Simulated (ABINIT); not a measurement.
**TlBr (Pm-3m): G0W0 in ABINIT against the bands in the screening**

Wanted: the cheapest bands in the screening that holds the gap of TlBr (Pm-3m).

Program: ABINIT 10.8.3. Level of theory: PBE and many-body steps on it, plane waves. Results are calculated unless marked as measured.

## (1) Starting point

The structure is cubic, space group Pm-3m (No. 221). The conventional cell has a = 3.980 Å, b = 3.980 Å, c = 3.980 Å, α = 90.00°, β = 90.00°, γ = 90.00°. Nearest to Tl lie 8 Br at 3.45 Å. Br has 8 Tl at 3.45 Å nearest. Farther neighbours and most contacts between anions are not listed.

Structure file:

```cif
data_structure
_symmetry_space_group_name_H-M 'Pm-3m'
_symmetry_Int_Tables_number 221
_cell_length_a 3.9800
_cell_length_b 3.9800
_cell_length_c 3.9800
_cell_angle_alpha 90.000
_cell_angle_beta 90.000
_cell_angle_gamma 90.000
_cell_volume 63.04
loop_
_atom_site_label
_atom_site_type_symbol
_atom_site_symmetry_multiplicity
_atom_site_Wyckoff_symbol
_atom_site_fract_x
_atom_site_fract_y
_atom_site_fract_z
_atom_site_occupancy
Tl1 Tl 1 a 0.00000 0.00000 0.00000 1
Br1 Br 1 b 0.50000 0.50000 0.50000 1
```

The cell and positions come from the Crystallography Open Database and are kept as given unless a step says otherwise. Spin-orbit coupling is left out unless a step names it.

## (2) Screening, 4×4×4 mesh, 18 bands, screening to 195.9 eV

This step: ABINIT 10.8.3; RPA screening on PBE, plane waves, norm-conserving pseudopotentials.

The RPA dielectric matrix is built and inverted for each q.

Input file run.abi:

```
acell 3*1.0 Angstrom
rprim 
  3.980000000000 0.000000000000 0.000000000000
  0.000000000000 3.980000000000 0.000000000000
  0.000000000000 0.000000000000 3.980000000000
ntypat 2
znucl 81 35
natom 2
typat 1 2
xred 
  0.000000000000 0.000000000000 0.000000000000
  0.500000000000 0.500000000000 0.500000000000
pp_dirpath "pseudos"
pseudos "Tl.upf, Br.upf"
ecut 27
ngkpt 4 4 4
nshiftk 1
shiftk 0 0 0
kptopt 1
chksymbreak 0
istwfk *1
occopt 1
irdwfk 1
optdriver 3
nband 18
ecuteps 7.2
inclvkb 2
awtr 1
symchi 1
indata_prefix "in"
outdata_prefix "out"
tmpdata_prefix "tmp"
```

Started as:

```console
> OMP_NUM_THREADS=1 mpirun -n 4 abinit run.abi > log
```

The program printed:

```text
.Version 10.8.3 of ABINIT. v10.8.2 released Aug 2026.

 Symmetries : space group Pm -3 m (#221); Bravais cP (primitive cubic)
[... echo of the input left out ...]
== DATASET  1 ==================================================================
-   mpi_nproc: 4, omp_nthreads: 1 (-1 if OMP is not activated)

--- !DatasetInfo
iteration_state: {dtset: 1, }
dimensions: {natom: 2, nkpt: 10, mband: 18, nsppol: 1, nspinor: 1, nspden: 1, mpw: 2897, }
cutoff_energies: {ecut:  27.0, pawecutdg:  -1.0, }
electrons: {nelect:   2.00000000E+01, charge:   0.00000000E+00, occopt:   1.00000000E+00, tsmear:   1.00000000E-02, }

 SCREENING: Calculation of the susceptibility and dielectric matrices

 Based on a program developped by R.W. Godby, V. Olevano, G. Onida, and L. Reining.
 Incorporated in ABINIT by V. Olevano, G.-M. Rignanese, and M. Torrent.
.Using double precision arithmetic ; gwpc =  8

[... cell and pseudopotentials left out ...]
--------------------------------------------------------------------------------

 ==== K-mesh for the wavefunctions ====
 Number of points in the irreducible wedge :    10
[... list of points left out ...]
 Together with 48 symmetry operations and time-reversal symmetry
 yields    64 points in the full Brillouin Zone.

 ==== Q-mesh for the screening function ====
 Number of points in the irreducible wedge :    10
[... list of points left out ...]
 Together with 48 symmetry operations and time-reversal symmetry
 yields    64 points in the full Brillouin Zone.

 setmesh: FFT mesh size selected  =    27x   27x   27
          total number of points  =        19683

 vcoul_init : cutoff-mode = AUXILIARY_FUNCTION
 q-points for optical limit:   1
     1)      0.000010    0.000020    0.000030

- screening: taking advantage of time-reversal symmetry
- Maximum band index for partially occupied states nbvw = 10
- Remaining bands to be divided among processors   nbcw = 8
- Number of bands treated by each node ~2

 Number of electrons calculated from density =   20.0000; Expected =   20.0000
 average of density, n =  0.047009
 r_s =    1.7189
 omega_plasma =   20.9145 [eV]

 calculating chi0 at frequencies [eV] :
  1    0.000000E+00    0.000000E+00
  2    0.000000E+00    2.091451E+01

--------------------------------------------------------------------------------
  q-point number  1        q = ( 0.000000, 0.000000, 0.000000) [r.l.u.]
--------------------------------------------------------------------------------
[... chi0 elements left out ...]
 For q-point:  0.000010 0.000020 0.000030
  dielectric constant =   6.4324
  dielectric constant without local fields =   7.3985

  Average fulfillment of the sum rule on Im[epsilon] for q-point    1 :     16.35  [%]
[... wings left out ...]
  q-point number  2        q = ( 0.250000, 0.000000, 0.000000) [r.l.u.]
--------------------------------------------------------------------------------
[... chi0 elements left out ...]
  Average fulfillment of the sum rule on Im[epsilon] for q-point    2 :     44.21  [%]

 [... 8 further q-points ...]
```

Elapsed: 4.9 s, on 4 MPI ranks of AMD EPYC 7R13 (Zen 3), shared host; peak memory 0.56 GiB.

Numbers from this step:

* ε∞ with local fields, on this mesh, along the program's q direction: 6.432
* the same without local fields: 7.399
* plasma frequency: 20.91 eV
* plane waves in the screening matrix: 389

Local fields lower ε∞ by 13 %. On a Γ-centred mesh this coarse the value itself is usually too large, while a short band sum pulls it down.

## (3) 18 bands

This step: G0W0 on PBE, plane waves, norm-conserving pseudopotentials.

run.abi, as its differences from that of step 2:

```diff
@@ -23,8 +23,17 @@
 irdwfk 1
-optdriver 3
-nband 18
+optdriver 4
+nband 153
+gwcalctyp 0
+ecutsigx 27
+symsigma 1
+nkptgw 2
+kptgw 
+  0.5000000000 0.0000000000 0.0000000000
+  0.0000000000 0.0000000000 0.0000000000
+bdgw 
+  8 13
+  8 12
 ecuteps 7.2
-inclvkb 2
-awtr 1
-symchi 1
+irdscr 1
+ppmodel 1
 indata_prefix "in"
```

The program printed:

```text
.Version 10.8.3 of ABINIT. v10.8.2 released Aug 2026.

 Symmetries : space group Pm -3 m (#221); Bravais cP (primitive cubic)
[... echo of the input left out ...]
== DATASET  1 ==================================================================
-   mpi_nproc: 4, omp_nthreads: 1 (-1 if OMP is not activated)

--- !DatasetInfo
iteration_state: {dtset: 1, }
dimensions: {natom: 2, nkpt: 10, mband: 153, nsppol: 1, nspinor: 1, nspden: 1, mpw: 2897, }
cutoff_energies: {ecut:  27.0, pawecutdg:  -1.0, }
electrons: {nelect:   2.00000000E+01, charge:   0.00000000E+00, occopt:   1.00000000E+00, tsmear:   1.00000000E-02, }

 SIGMA: Calculation of the GW corrections

 Based on a program developped by R.W. Godby, V. Olevano, G. Onida, and L. Reining.
 Incorporated in ABINIT by V. Olevano, G.-M. Rignanese, and M. Torrent.
.Using double precision arithmetic ; gwpc =  8

[... cell and pseudopotentials left out ...]
--------------------------------------------------------------------------------

 ==== K-mesh for the wavefunctions ====
 Number of points in the irreducible wedge :    10
[... list of points left out ...]
 Together with 48 symmetry operations and time-reversal symmetry
 yields    64 points in the full Brillouin Zone.

 ==== Q-mesh for screening function ====
 Number of points in the irreducible wedge :    10
[... list of points left out ...]
 Together with 48 symmetry operations and time-reversal symmetry
 yields    64 points in the full Brillouin Zone.

 vcoul_init : cutoff-mode = AUXILIARY_FUNCTION
 q-points for optical limit:   1
     1)      0.000010    0.000020    0.000030
 setmesh: FFT mesh size selected  =    36x   36x   36
          total number of points  =        46656

 Number of electrons calculated from density =   20.0000; Expected =   20.0000
 average of density, n =  0.047009
 r_s =    1.7189
 omega_plasma =   20.9145 [eV]

 === KS Band Gaps ===
  >>>> For spin  1
   Minimum direct gap =   1.8632 [eV], located at k-point      :   0.5000  0.0000  0.0000
   Fundamental gap    =   1.8632 [eV], Top of valence bands at :   0.5000  0.0000  0.0000
                                       Bottom of conduction at :   0.5000  0.0000  0.0000
 SIGMA fundamental parameters:
 PLASMON POLE MODEL  1
 number of plane-waves for SigmaX                 2897
 number of plane-waves for SigmaC and W            389
 number of plane-waves for wavefunctions          2897
 number of bands                                   153
 number of independent spin polarizations            1
 number of spinorial components                      1
 number of k-points in IBZ                          10
 number of q-points in IBZ                          10
 number of symmetry operations                      48
 number of k-points in BZ                           64
 number of q-points in BZ                           64
 number of frequencies for dSigma/dE                 9
 frequency step for dSigma/dE [eV]                0.25
 number of omega for Sigma on real axis              0
 max omega for Sigma on real axis  [eV]           0.00
 zcut for avoiding poles [eV]                     0.10

 EPSILON^-1 parameters (SCR file):
 dimension of the eps^-1 matrix on file            389
 dimension of the eps^-1 matrix used               389
 number of plane-waves for wavefunctions          2897
 number of bands                                    18
 number of q-points in IBZ                          10
 number of frequencies                               2
 number of real frequencies                          1
 number of imag frequencies                          1

 matrix elements of self-energy operator (all in [eV])

 Perturbative Calculation

--- !SelfEnergy_ee
iteration_state: {dtset: 1, }
kpoint     : [   0.500,    0.000,    0.000, ]
spin       : 1
KS_gap     :    1.863
QP_gap     :    2.693
Delta_QP_KS:    0.830
data: !SigmaeeData |
     Band     E0 <VxcDFT>   SigX SigC(E0)      Z dSigC/dE  Sig(E)    E-E0       E
        8   1.391 -13.039 -16.517   3.015   0.764  -0.309 -13.392  -0.353   1.038
        9   1.391 -13.039 -16.517   3.015   0.764  -0.309 -13.392  -0.353   1.038
       10   2.190 -13.337 -15.807   1.965   0.784  -0.276 -13.733  -0.396   1.794
       11   4.053  -8.631  -5.809  -2.292   0.819  -0.221  -8.196   0.434   4.488
       12   7.964  -9.444  -5.852  -2.824   0.808  -0.238  -8.824   0.620   8.584
       13   7.964  -9.444  -5.852  -2.824   0.808  -0.238  -8.824   0.620   8.584

--- !SelfEnergy_ee
iteration_state: {dtset: 1, }
kpoint     : [   0.000,    0.000,    0.000, ]
spin       : 1
KS_gap     :    8.318
QP_gap     :    9.640
Delta_QP_KS:    1.322
data: !SigmaeeData |
     Band     E0 <VxcDFT>   SigX SigC(E0)      Z dSigC/dE  Sig(E)    E-E0       E
        8   0.893 -12.379 -16.109   3.119   0.760  -0.316 -12.843  -0.464   0.429
        9   0.893 -12.379 -16.109   3.119   0.760  -0.316 -12.843  -0.464   0.429
       10   0.893 -12.379 -16.109   3.119   0.760  -0.316 -12.843  -0.464   0.429
       11   9.211  -8.096  -3.650  -3.388   0.812  -0.232  -7.237   0.858  10.069
       12   9.211  -8.096  -3.650  -3.388   0.812  -0.232  -7.237   0.858  10.069

== END DATASET(S) ==============================================================
================================================================================

 -outvars: echo values of variables after computation  --------
           etotal      0.0000000000E+00
            nband         153
             nkpt          10
          spgroup         221
 [... the other variables as echoed above ...]

 Calculation completed.
```

It took 40 s on 4 MPI ranks; peak memory 1.3 GiB.

Numbers from this step:

```
G0W0 gap on the points computed              : 2.694 eV
starting gap on the mesh                     : 1.863 eV
k of the valence top                         : 0.5, 0, 0
k of the conduction bottom                   : 0.5, 0, 0
Z at the valence top                         : 0.784
Z at the conduction bottom                   : 0.819
least direct G0W0 gap on the computed points : 2.694 eV
```

## (4) Screening, 4×4×4 mesh, 42 bands, screening to 195.9 eV

This step: RPA screening on PBE, plane waves, norm-conserving pseudopotentials.

run.abi, as its differences from that of step 3:

```diff
@@ -23,17 +23,8 @@
 irdwfk 1
-optdriver 4
-nband 153
-gwcalctyp 0
-ecutsigx 27
-symsigma 1
-nkptgw 2
-kptgw 
-  0.5000000000 0.0000000000 0.0000000000
-  0.0000000000 0.0000000000 0.0000000000
-bdgw 
-  8 13
-  8 12
+optdriver 3
+nband 42
 ecuteps 7.2
-irdscr 1
-ppmodel 1
+inclvkb 2
+awtr 1
+symchi 1
 indata_prefix "in"
```

The program printed:

```text
.Version 10.8.3 of ABINIT. v10.8.2 released Aug 2026.

 Symmetries : space group Pm -3 m (#221); Bravais cP (primitive cubic)
[... echo of the input left out ...]
== DATASET  1 ==================================================================
-   mpi_nproc: 4, omp_nthreads: 1 (-1 if OMP is not activated)

--- !DatasetInfo
iteration_state: {dtset: 1, }
dimensions: {natom: 2, nkpt: 10, mband: 42, nsppol: 1, nspinor: 1, nspden: 1, mpw: 2897, }
cutoff_energies: {ecut:  27.0, pawecutdg:  -1.0, }
electrons: {nelect:   2.00000000E+01, charge:   0.00000000E+00, occopt:   1.00000000E+00, tsmear:   1.00000000E-02, }

 SCREENING: Calculation of the susceptibility and dielectric matrices

 Based on a program developped by R.W. Godby, V. Olevano, G. Onida, and L. Reining.
 Incorporated in ABINIT by V. Olevano, G.-M. Rignanese, and M. Torrent.
.Using double precision arithmetic ; gwpc =  8

[... cell and pseudopotentials left out ...]
--------------------------------------------------------------------------------

 ==== K-mesh for the wavefunctions ====
 Number of points in the irreducible wedge :    10
[... list of points left out ...]
 Together with 48 symmetry operations and time-reversal symmetry
 yields    64 points in the full Brillouin Zone.

 ==== Q-mesh for the screening function ====
 Number of points in the irreducible wedge :    10
[... list of points left out ...]
 Together with 48 symmetry operations and time-reversal symmetry
 yields    64 points in the full Brillouin Zone.

 setmesh: FFT mesh size selected  =    27x   27x   27
          total number of points  =        19683

 vcoul_init : cutoff-mode = AUXILIARY_FUNCTION
 q-points for optical limit:   1
     1)      0.000010    0.000020    0.000030

- screening: taking advantage of time-reversal symmetry
- Maximum band index for partially occupied states nbvw = 10
- Remaining bands to be divided among processors   nbcw = 32
- Number of bands treated by each node ~8

 Number of electrons calculated from density =   20.0000; Expected =   20.0000
 average of density, n =  0.047009
 r_s =    1.7189
 omega_plasma =   20.9145 [eV]

 calculating chi0 at frequencies [eV] :
  1    0.000000E+00    0.000000E+00
  2    0.000000E+00    2.091451E+01

--------------------------------------------------------------------------------
  q-point number  1        q = ( 0.000000, 0.000000, 0.000000) [r.l.u.]
--------------------------------------------------------------------------------
[... chi0 elements left out ...]
 For q-point:  0.000010 0.000020 0.000030
  dielectric constant =   6.5040
  dielectric constant without local fields =   7.6394

  Average fulfillment of the sum rule on Im[epsilon] for q-point    1 :     52.14  [%]
[... wings left out ...]
  q-point number  2        q = ( 0.250000, 0.000000, 0.000000) [r.l.u.]
--------------------------------------------------------------------------------
[... chi0 elements left out ...]
  Average fulfillment of the sum rule on Im[epsilon] for q-point    2 :     81.52  [%]

 [... 8 further q-points ...]
```

Wall time 11 s (4 MPI ranks); peak memory 0.65 GiB; 44 s of CPU time.

This step gave:

```
ε∞ with local fields, on this mesh, along the program's q direction : 6.504
the same without local fields                                       : 7.639
plasma frequency                                                    : 20.91 eV
plane waves in the screening matrix                                 : 389
```

## (5) 42 bands

The self-energy is evaluated for the states that the input lists, and the levels follow from it, in one-shot runs by the linearised quasiparticle equation.

This step: G0W0 on PBE, plane waves, norm-conserving pseudopotentials.

run.abi, as its differences from that of step 4:

```diff
@@ -23,8 +23,17 @@
 irdwfk 1
-optdriver 3
-nband 42
+optdriver 4
+nband 153
+gwcalctyp 0
+ecutsigx 27
+symsigma 1
+nkptgw 2
+kptgw 
+  0.5000000000 0.0000000000 0.0000000000
+  0.0000000000 0.0000000000 0.0000000000
+bdgw 
+  8 13
+  8 12
 ecuteps 7.2
-inclvkb 2
-awtr 1
-symchi 1
+irdscr 1
+ppmodel 1
 indata_prefix "in"
```

The program printed:

```text
.Version 10.8.3 of ABINIT. v10.8.2 released Aug 2026.

 Symmetries : space group Pm -3 m (#221); Bravais cP (primitive cubic)
[... echo of the input left out ...]
== DATASET  1 ==================================================================
-   mpi_nproc: 4, omp_nthreads: 1 (-1 if OMP is not activated)

--- !DatasetInfo
iteration_state: {dtset: 1, }
dimensions: {natom: 2, nkpt: 10, mband: 153, nsppol: 1, nspinor: 1, nspden: 1, mpw: 2897, }
cutoff_energies: {ecut:  27.0, pawecutdg:  -1.0, }
electrons: {nelect:   2.00000000E+01, charge:   0.00000000E+00, occopt:   1.00000000E+00, tsmear:   1.00000000E-02, }

 SIGMA: Calculation of the GW corrections

 Based on a program developped by R.W. Godby, V. Olevano, G. Onida, and L. Reining.
 Incorporated in ABINIT by V. Olevano, G.-M. Rignanese, and M. Torrent.
.Using double precision arithmetic ; gwpc =  8

[... cell and pseudopotentials left out ...]
--------------------------------------------------------------------------------

 ==== K-mesh for the wavefunctions ====
 Number of points in the irreducible wedge :    10
[... list of points left out ...]
 Together with 48 symmetry operations and time-reversal symmetry
 yields    64 points in the full Brillouin Zone.

 ==== Q-mesh for screening function ====
 Number of points in the irreducible wedge :    10
[... list of points left out ...]
 Together with 48 symmetry operations and time-reversal symmetry
 yields    64 points in the full Brillouin Zone.

 vcoul_init : cutoff-mode = AUXILIARY_FUNCTION
 q-points for optical limit:   1
     1)      0.000010    0.000020    0.000030
 setmesh: FFT mesh size selected  =    36x   36x   36
          total number of points  =        46656

 Number of electrons calculated from density =   20.0000; Expected =   20.0000
[...]
number of omega for Sigma on real axis              0
 max omega for Sigma on real axis  [eV]           0.00
 zcut for avoiding poles [eV]                     0.10

 EPSILON^-1 parameters (SCR file):
 dimension of the eps^-1 matrix on file            389
 dimension of the eps^-1 matrix used               389
 number of plane-waves for wavefunctions          2897
 number of bands                                    42
 number of q-points in IBZ                          10
 number of frequencies                               2
 number of real frequencies                          1
 number of imag frequencies                          1

 matrix elements of self-energy operator (all in [eV])

 Perturbative Calculation

--- !SelfEnergy_ee
iteration_state: {dtset: 1, }
kpoint     : [   0.500,    0.000,    0.000, ]
spin       : 1
KS_gap     :    1.863
QP_gap     :    2.717
Delta_QP_KS:    0.853
data: !SigmaeeData |
     Band     E0 <VxcDFT>   SigX SigC(E0)      Z dSigC/dE  Sig(E)    E-E0       E
        8   1.391 -13.039 -16.517   2.698   0.779  -0.284 -13.646  -0.607   0.785
        9   1.391 -13.039 -16.517   2.698   0.779  -0.284 -13.646  -0.607   0.785
       10   2.190 -13.337 -15.807   1.595   0.793  -0.261 -14.031  -0.694   1.496
[...]
--- !SelfEnergy_ee
iteration_state: {dtset: 1, }
kpoint     : [   0.000,    0.000,    0.000, ]
spin       : 1
KS_gap     :    8.318
QP_gap     :    9.564
Delta_QP_KS:    1.246
data: !SigmaeeData |
     Band     E0 <VxcDFT>   SigX SigC(E0)      Z dSigC/dE  Sig(E)    E-E0       E
[...]
11   9.211  -8.096  -3.650  -3.806   0.816  -0.226  -7.574   0.522   9.732
       12   9.211  -8.096  -3.650  -3.806   0.816  -0.226  -7.574   0.522   9.732

== END DATASET(S) ==============================================================
================================================================================

 -outvars: echo values of variables after computation  --------
           etotal      0.0000000000E+00
            nband         153
             nkpt          10
          spgroup         221
 [... the other variables as echoed above ...]

 Calculation completed.
```

Run time: 40 s. Hardware: 4 MPI ranks; peak memory 1.3 GiB; 2.6 min of CPU time.

Numbers from this step:

| Property | Result |
| --- | --- |
| G0W0 gap on the points computed | 2.717 eV |
| starting gap on the mesh | 1.863 eV |
| k of the valence top | 0.5, 0, 0 |
| k of the conduction bottom | 0.5, 0, 0 |
| Z at the valence top | 0.793 |
| Z at the conduction bottom | 0.823 |
| least direct G0W0 gap on the computed points | 2.717 eV |

The gap on the mesh goes from 1.86 eV to 2.72 eV, a correction of +0.85 eV.

(Continued in part 2 of 2.)

[Paths, hosts, dates, memory and timing lines, banners, echoed tables and standing remarks are left out of the program output.]

[Logs are printed without paths, hosts, clocks, repeated set-up lines and the standing remarks that a program may print on its own settings, such as how far it seeks lower states.]

[Runs of the session that timed out or met a known fault of the program may be left out.]

[Hosts, paths, dates, database ids (printed as entryN), source tags and the programs' standing remarks are cut or masked in the printed files.]

[G0W0 gaps are taken among the corrected bands and points alone; a level outside them can change the order at an edge.]

[Where the unnamed code stands beside ABINIT at settings called matched, ABINIT's density can come from a denser mesh and the files from another edition; pairs whose starting gaps differed by over 0.03 eV were left out, so agreement reads better than it is.]
